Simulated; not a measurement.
# EuAgP: which magnetic order is lowest, part 2 of 2

A self-consistent run ends on one state, which hangs on the start. Several orders of EuAgP are therefore started and their energies compared.

Plane-wave spin-polarised DFT; first run at PBEsol with U = 4.8 eV on Eu f; each input names its own settings.

So far. Step 2 (Start 1: ferro ++): The run ends ferromagnetic, with moments up to 6.91 μB.

In doubt: couplings from runs with rigid moments are approximate, which bears on exchange couplings and what follows from them.

### Step 3. Start 2: antiferro +−

Level of this step: PBEsol with U = 4.8 eV on Eu f; plane-wave spin-polarised DFT, collinear, default PAW files, self-consistent single point.

Now an order with opposed moments, at the same cutoff and smearing.

File input.yaml:

```yaml
crystal:
  lattice:
    - [4.395, 0.0, 0.0]
    - [-2.1975, 3.8061816496, 0.0]
    - [0.0, 0.0, 8.057]
  atoms:
    - { symbol: Eu, position: [0.0, 0.0, 0.0], spin: 7.0 }
    - { symbol: Eu, position: [0.0, 0.0, 0.5], spin: -7.0 }
    - { symbol: Ag, position: [0.3333333333, 0.6666666667, 0.75] }
    - { symbol: Ag, position: [0.6666666667, 0.3333333333, 0.25] }
    - { symbol: P, position: [0.3333333333, 0.6666666667, 0.25] }
    - { symbol: P, position: [0.6666666667, 0.3333333333, 0.75] }
magnetization:
  spin_polarized: true
kpoints:
  mp_grid: { grid: [12, 12, 6] }
hamiltonian:
  xc: pbesol
  hubbard:
    sites: [{ species: Eu, l: f, u_eff: 4.8 }]
    projectors: ortho-atomic
scf:
  occupations: { method: fermi_dirac, width: 0.15 }
  lower_state_search: "off"
checkpoint:
  write: ground.run
  compress: false
  write_wavefunctions: false
  write_every: 100000
output:
  write_density: true
  write_potential: true
  elf: true
  volumetric_format: npy
```

The run is started by

```bash
dft run input.yaml --threads 4 --pin off --max-ram 8192MiB --backend cpu --events-out ev --progress --plain --runs-dir out
```

Numbers of over 12 decimals in the logs are rounded to 6 here.

The program printed:

```text
[...]
Crystal: 6 atoms, lattice volume = 134.779 Å³
Basis set: ecut = 420 eV, 2649 PW (Γ)
Bands: 58, of which v1, the nominal top of the filled ones, is band 41 counted from 1 (40 counted from 0)
Symmetry: 12 space group operations
[...]
k-points: 100 of 864
[...]
Starting moments: Σ|m| = 14 μB on 2 of 6 sites
Starting magnetic order: altermagnet, g-wave, bulk spin-momentum locking; spin-degenerate planes through Γ normal to [0 0 1], [1 -1 0], [1 2 0], [2 1 0] of the run's lattice
[...]
SCF iter   1: F=—  HF=-33856.858596 eV  |F-HF|=—  |Δ(HF+E_count)|=         —  Δρ=2.26e-1 (↑2.26e-1 ↓2.26e-1)  dr2=1.87e1  dr2_m=5.96e1  M=0.000 μB ∫|m|=15.004 μB  β_m=1.00  ethr=3.10e-3  ⟨swp⟩=6.1  Hψ=44599  notcnv=0
[...]
SCF iter  16: F=-33857.724232 eV  HF=-33857.724232 eV  |F-HF|=5.72e-8  |Δ(HF+E_count)|=   4.90e-8  Δρ=4.45e-6 (↑4.45e-6 ↓3.50e-6)  dr2=8.84e-8  dr2_m=6.67e-9  M=-0.000 μB ∫|m|=14.273 μB  ethr=1.22e-10  ⟨swp⟩=17.0  Hψ=63900  notcnv=0
SCF 1, on 58 bands, converged in 16 iterations: F = -33857.724232 eV; the run's SCF on all bands comes behind
[...]
SCF converged after 16 iterations
Magnetization: -0.0000 μB (41.0000 up, 41.0000 down)
Absolute magnetization: 14.2781 μB (∫|ρ↑−ρ↓|, with the PAW one-centre terms)
[...]
Per-site moments (μB) at R_I (Å): [(6.912656, 1.336390), (-6.912664, 1.336390), (3.6622817985423884e-7, 1.046700), (3.662281802175115e-7, 1.046700), (1.8064555577889837e-7, 1.046700), (1.8064555543685427e-7, 1.046700)]
Free energy (F): -33857.724232 eV
[...]
Internal energy: -33857.680406 eV  (E = F + TS)
E sigma→0 (E₀):  -33857.702319 eV
Entropy (-TS):   -0.043826 eV (-7.304 meV/atom)
Fermi energy:    12.317115 eV
[...]
--- Band table (eV; the first three rows and the last of 200) ---
  k-point 0 ↑: bands = [... 37 lower, 11.4231, 11.4997, 12.5367, 12.5825, 12.5825, 13.4196, 13.4653, 14.0035, ... 13 higher]
  k-point 1 ↑: bands = [... 37 lower, 11.4855, 11.4855, 12.4819, 12.4819, 12.7175, 13.4104, 13.6671, 14.0853, ... 13 higher]
  k-point 2 ↑: bands = [... 37 lower, 11.6419, 11.6419, 12.2593, 12.2593, 12.9683, 13.3526, 14.2268, 14.3193, ... 13 higher]
  k-point 99 ↓: bands = [... 37 lower, 10.9133, 10.9663, 11.1452, 11.1452, 13.1448, 13.1448, 15.5724, 15.5724, ... 13 higher]
Bands: 59, of which v1, the nominal top of the filled ones, is band 41 counted from 1 (40 counted from 0)
[...]
SCF iter   3: F=-33857.724232 eV  HF=-33857.724232 eV  |F-HF|=1.18e-8  |Δ(HF+E_count)|=   8.63e-9  Δρ=1.47e-6 (↑1.47e-6 ↓1.26e-6)  dr2=2.32e-8  dr2_m=5.36e-10  M=-0.000 μB ∫|m|=14.273 μB  ethr=6.56e-11  ⟨swp⟩=1.0  Hψ=24596  notcnv=0
SCF 2 converged in 3 iterations: F = -33857.724232 eV  dr2 = 2.32e-8
SCF converged after 19 iterations (16 of them on 58 bands)
Magnetization: -0.0000 μB (41.0000 up, 41.0000 down)
Absolute magnetization: 14.2781 μB (∫|ρ↑−ρ↓|, with the PAW one-centre terms)
[...]
Per-site moments (μB) at R_I (Å): [(6.912660, 1.336390), (-6.912662, 1.336390), (6.07760168548116e-8, 1.046700), (6.077601715731638e-8, 1.046700), (5.073840915995863e-8, 1.046700), (5.07384095983299e-8, 1.046700)]
Free energy (F): -33857.724232 eV
[...]
Internal energy: -33857.680406 eV  (E = F + TS)
E sigma→0 (E₀):  -33857.702319 eV
Entropy (-TS):   -0.043825 eV (-7.304 meV/atom)
Fermi energy:    12.317112 eV
[...]
--- Band table (eV; the first three rows and the last of 200) ---
  k-point 0 ↑: bands = [... 37 lower, 11.4231, 11.4997, 12.5367, 12.5825, 12.5825, 13.4196, 13.4653, 14.0035, ... 14 higher]
  k-point 1 ↑: bands = [... 37 lower, 11.4854, 11.4854, 12.4819, 12.4819, 12.7176, 13.4104, 13.6671, 14.0854, ... 14 higher]
  k-point 2 ↑: bands = [... 37 lower, 11.6419, 11.6419, 12.2593, 12.2593, 12.9683, 13.3526, 14.2267, 14.3193, ... 14 higher]
  k-point 99 ↓: bands = [... 37 lower, 10.9134, 10.9663, 11.1452, 11.1452, 13.1448, 13.1448, 15.5724, 15.5724, ... 14 higher]
Occupation matrices written to <dir>
```

The job ended after 90 s (4 threads of Arm Neoverse V1, shared host; peak memory 1.5 GiB).

Site moment by atom:

| atom | site moment (μB) |
| --- | --- |
| Eu1 | 6.91 |
| Eu2 | -6.91 |
| Ag3 | 0.00 |
| Ag4 | 0.00 |
| P5 | 0.00 |
| P6 | 0.00 |

The run ends antiferromagnetic, with moments up to 6.91 μB, 1.24 meV an atom above the first run in free energy.

Spin density in the ac plane at fractional y = 0.333, with atoms of Ag and P within 0.2 Å of it.

Ten even steps from '0' (-2.89 × 1e-2 e/Å³) to '9' (2.89 × 1e-2 e/Å³), each cell a mean:
```
78987665555556
67877655555556
66666555444555
56665554333455
55555554333445
55555544444445
44444455555554
44444445676544
33333445565544
32223344455443
21112334444443
20002334444433
21012334444433
32223334444443
33333344444444
44344444444444
44444444434444
44444444444444
55555555565555
55555555555555
66666555555555
67776655555556
78887665555566
79997665555566
```
Columns run along a (4.4 Å), rows up along c (8.1 Å). Atoms in or near the plane, at fractional coordinates: Ag at (0.67, 0.25), P at (0.67, 0.75).

Valence density in the ac plane at fractional y = 0.333, with atoms of Ag and P within 0.2 Å of it. It is the smooth field of the valence electrons, not physical close to the nuclei.

Ten steps, logarithmic in the rise over the least value, from '_' (0 e/Å³) to '@' (19 e/Å³), each cell a mean:
```
____..______________________
__________________..________
______________....::......__
__________....::::--::::....
............::::::::::--::..
............::--::__..::::..
............::--::..::--::..
..__..____....::------::::..
____________....::::::::..__
______________..........____
____..______________________
__......____________________
____....____________________
____________________________
______________..::::::..____
__________....--++**++==::..
............::++##%%%%**--..
............--**@@@@@@##==::
............::**%%@@%%##--..
............::==**##**++::..
____________..::------::..__
________________......______
____..______________________
__......____________________
```
Columns run along a (4.4 Å), rows up along c (8.1 Å). Atoms in or near the plane, at fractional coordinates: Ag at (0.67, 0.25), P at (0.67, 0.75).

ELF in the ac plane at fractional y = 0.333, with atoms of Ag and P within 0.2 Å of it. It is the smooth field of the valence electrons, not physical close to the nuclei.

Ten even steps from '_' (0.01) to '@' (0.85), each cell a mean:
```
__......______::--==--::..__
____..____..::++##%%##**--..
..........::++%%@@@@@@%%**--
::::::::::==##@@@@@@@@@@%%++
--::::::--++%%%%++::==%%@@**
--::::::--**%%##::____**@@##
--::::::--++%%%%--__..##@@##
--::::::::++%%@@%%##%%@@%%**
::........--**@@@@@@@@@@##==
..________..==##%%@@%%##++::
__......____..--++++++==::__
__..::..______....::::..____
__......______..........____
____..______......::::....__
............::::::----::::..
----====--::::--==++==--::::
==++****==--::==**####++--::
==******++--::++%%@@%%**--::
==******++--::++##%%##**--::
--==++++==--::==++**++==::::
::::::::::::::::------::::::
..............::::::::::....
__......______..........____
__..::..________........____
```
Columns run along a (4.4 Å), rows up along c (8.1 Å). Atoms in or near the plane, at fractional coordinates: Ag at (0.67, 0.25), P at (0.67, 0.75).

### Step 4. Run 3 (antiferro q=(0,1/2,1/2) +−+−)

Wavevectors q are in fractions of the reciprocal vectors of the first cell as typed.

This order needs a doubled cell of 12 atoms.

input.yaml, the sections that differ from step 3:

```yaml
crystal:
  lattice:
    - [4.395, 0.0, 0.0]
    - [-4.395, 7.6123632992, 0.0]
    - [-2.1975, 3.8061816496, 8.057]
  atoms:
    - { symbol: Eu, position: [0.0, 0.0, 0.0], spin: 7.0 }
    - { symbol: Eu, position: [0.0, 0.5, 0.0], spin: -7.0 }
    - { symbol: Eu, position: [0.0, 0.75, 0.5], spin: 7.0 }
    - { symbol: Eu, position: [0.0, 0.25, 0.5], spin: -7.0 }
    - { symbol: Ag, position: [0.3333333333, 0.9583333334, 0.75] }
    - { symbol: Ag, position: [0.3333333333, 0.4583333333, 0.75] }
    - { symbol: Ag, position: [0.6666666667, 0.0416666666, 0.25] }
    - { symbol: Ag, position: [0.6666666667, 0.5416666666, 0.25] }
    - { symbol: P, position: [0.3333333333, 0.2083333333, 0.25] }
    - { symbol: P, position: [0.3333333333, 0.7083333333, 0.25] }
    - { symbol: P, position: [0.6666666667, 0.7916666666, 0.75] }
    - { symbol: P, position: [0.6666666667, 0.2916666666, 0.75] }
kpoints:
  mp_grid: { grid: [12, 12, 12] }
# magnetization, hamiltonian, scf, checkpoint: as in step 3
# output: removed
```

The program printed:

```text
band count auto-derived: 118, from the close of a first SCF at 116 (N_el = 164.0; filled up to band 82; 116 by the electrons, moments and atoms)
Engine: dft, aarch64-unknown-linux-gnu
Pseudopotentials: kind: paw
Pseudopotential: Eu, paw, valence charge 17, recommended cutoff 420 eV (normal), Eu.paw
Pseudopotential: Ag, paw, valence charge 19, recommended cutoff 420 eV (normal), Ag.paw
Pseudopotential: P, paw, valence charge 5, recommended cutoff 420 eV (normal), P.paw
Functional definition: PBEsol
  exchange = pbesol_x
  correlation = pbesol_c
[...]
with nothing else changed it takes a maximum of at least 8.38 GiB, with nothing to spare, and 9.22 GiB leaves up to a tenth: --max-ram 9.22GiB where that set the maximum, else more of the term that did, and with no share typed, where 9.22 GiB is over 0.88 of the host's memory or its container's limit, a share of 0.88 or more that holds the maximum too (--max-ram-frac F), where one does; The budget is ten elevenths of [...]
`preliminary scf` is the first of a solve's two SCFs, on fewer bands: with scf.n_extra_bands typed, at a count that the run does not raise, a solve makes one SCF (not on a resume, whose deck is fixed)
```

It took 0.88 s on 4 threads; peak memory 0.29 GiB.

The program refused the input before any cycle.

The program's message: “Error: memory limit exceeded: the `cold-start seed` phase of `preliminary scf` needs 8.37 GiB against the run's memory maximum of 8.00 GiB; largest carriers: wavefunctions 5.10 GiB, hubbard atomic tab …”

The program's reason: memory limit exceeded: the `cold-start seed` phase of `preliminary scf` needs 8.37 GiB against the run's memory maximum of 8.00 GiB.

### Step 5. Start 4: antiferro q=(0,1/2,0) +−+−

The density is converged from the given moments; the state reached depends on that start.

The cell is doubled to 12 atoms to hold this order.

input.yaml, the sections that differ from step 4:

```yaml
crystal:
  lattice:
    - [4.395, 0.0, 0.0]
    - [-4.395, 7.6123632992, 0.0]
    - [0.0, 0.0, 8.057]
  atoms:
    - { symbol: Eu, position: [0.0, 0.0, 0.0], spin: 7.0 }
    - { symbol: Eu, position: [0.0, 0.5, 0.0], spin: -7.0 }
    - { symbol: Eu, position: [0.0, 0.0, 0.5], spin: 7.0 }
    - { symbol: Eu, position: [0.0, 0.5, 0.5], spin: -7.0 }
    - { symbol: Ag, position: [0.3333333333, 0.3333333334, 0.75] }
    - { symbol: Ag, position: [0.3333333333, 0.8333333333, 0.75] }
    - { symbol: Ag, position: [0.6666666667, 0.1666666666, 0.25] }
    - { symbol: Ag, position: [0.6666666667, 0.6666666666, 0.25] }
    - { symbol: P, position: [0.3333333333, 0.3333333334, 0.25] }
    - { symbol: P, position: [0.3333333333, 0.8333333333, 0.25] }
    - { symbol: P, position: [0.6666666667, 0.1666666666, 0.75] }
    - { symbol: P, position: [0.6666666667, 0.6666666666, 0.75] }
kpoints:
  mp_grid: { grid: [12, 6, 6] }
# magnetization, hamiltonian, scf, checkpoint: as in step 4
```

The program printed:

```text
[...]
Crystal: 12 atoms, lattice volume = 269.558 Å³
Basis set: ecut = 420 eV, 5281 PW (Γ)
Bands: 116, of which v1, the nominal top of the filled ones, is band 82 counted from 1 (81 counted from 0)
Symmetry: 8 space group operations
[...]
k-points: 100 of 432
[...]
Starting moments: Σ|m| = 28 μB on 4 of 12 sites
[...]
k-point 1 ↑: bands = [... 78 lower, 11.4990, 11.5011, 12.4719, 12.4737, 12.5007, 12.7598, 12.7893, 13.4296, ... 32 higher]
  k-point 2 ↑: bands = [... 78 lower, 11.6897, 11.6916, 12.2242, 12.2265, 12.6644, 12.7514, 13.0303, 13.3520, ... 32 higher]
  k-point 99 ↓: bands = [... 78 lower, 11.0933, 11.0933, 11.1432, 11.1432, 13.0103, 13.0103, 13.1421, 13.1421, ... 32 higher]
Occupation matrices written to <dir>
[key lines of the parts left out:]
SCF converged after 20 iterations (17 of them on 116 bands)
Magnetization: -0.0000 μB (82.0000 up, 82.0000 down)
Free energy (F): -67715.446428 eV
Fermi energy:    12.315000 eV
```

It took 5.4 min on 4 threads; peak memory 4.9 GiB.

The run ends antiferromagnetic, with moments up to 6.91 μB, 1.41 meV an atom above the first run in free energy.

### Step 6. Energies of the orders

Lowest of the starts tried; no proof of the ground state. Ranking, by row:

| typed order | final state | order kept | energy over the lowest (meV an atom) | energy (meV a magnetic atom) | largest moment (μB) | net moment (μB a cell) | atoms |
| --- | --- | --- | --- | --- | --- | --- | --- |
| ferro ++ | ferromagnetic | yes | 0 | 0 | 6.909 | 14.02 | 6 |
| antiferro +- | antiferromagnetic | yes | 1.239 | 3.717 | 6.913 | 0 | 6 |
| antiferro q=(0,1/2,0) +-+- | antiferromagnetic | yes | 1.409 | 4.226 | 6.91 | 0 | 12 |

### Step 7. Check by the couplings

Couplings from a run on the lowest state (rigid moments), the nearest shells, then any above a tenth of the largest J:

| pair | distance (Å) | mean J (meV) | range within the shell (meV) |
| --- | --- | --- | --- |
| Eu–Eu | 4.03 | 0.580 | 0 |
| Eu–Eu | 4.39 | 0.312 | 0 |
| Eu–Eu | 5.96 | 0.0238 | 0 |
| Eu–Eu | 7.61 | -0.0231 | 0 |
| Eu–Eu | 8.06 | 0.0213 | 0 |
| Eu–Eu | 8.61 | 0.0339 | 0 |
| Eu–Eu | 8.79 | 0.0230 | 0 |
| Eu–Eu | 9.18 | 0.00111 | 0 |

With E = −Σ J e·e over ordered pairs, summed pair by pair out to 11.63 Å, the orders cost (meV a magnetic atom):

| typed order | self-consistent | from the couplings |
| --- | --- | --- |
| ferro ++ | 0.0 | 0.0 |
| antiferro +- | 3.7 | 3.8 |
| antiferro q=(0,1/2,0) +-+- | 4.2 | 3.2 |

### Step 8. Outcome

| Property | Result |
| --- | --- |
| lowest state found | ferromagnetic (typed ferro ++) |
| largest site moment in that state | 6.91 μB |
| net moment a cell in that state | 14.0 μB |
| next state | antiferromagnetic, 3.72 meV a magnetic atom higher |

What this shows: Of the runs that finished, the ferromagnetic state from the start «ferro ++» lies lowest, with moments up to 6.91 μB, 3.7 meV a magnetic atom below the next, an antiferromagnetic state. The moments on Eu change by no more than 1 % between the orders, so they keep their size. The couplings rank the orders otherwise than the self-consistent runs; why was not tested. Not in the ranking, since the run did not finish: «antiferro q=(0,1/2,1/2) +−+−». These are free energies at a smearing of 0.15 eV; extrapolated to zero width the step to the next state is 3.07 meV a magnetic atom.

Caveats: Only free energies at a smearing of 0.15 eV are compared; with states at the Fermi level the differences shift at zero width. Only 3 distinct end states were reached, which is no proof of the ground state: further patterns and wavevectors are not in the ranking. The cell is a database entry; whether it is the phase that this substance takes at low temperature was not checked, so the results belong to this structure alone. The program's own search for lower states was off in the run that this rests on. The 4f shell is half filled, so it carries no orbital moment to first order.

[Logs and program files are shortened in this print: banners, set-up blocks, solver, clock and traceback lines can be left out without a mark of their own.]

[Logs are printed without paths, hosts, clocks, repeated set-up lines and the standing remarks that a program may print on its own settings, such as how far it seeks lower states.]

[Hosts, paths, dates, database ids (printed as entryN), source tags and the programs' standing remarks are cut or masked in the printed files.]

[Where a cell is said to come from a database of computed structures, the database is the Materials Project.]
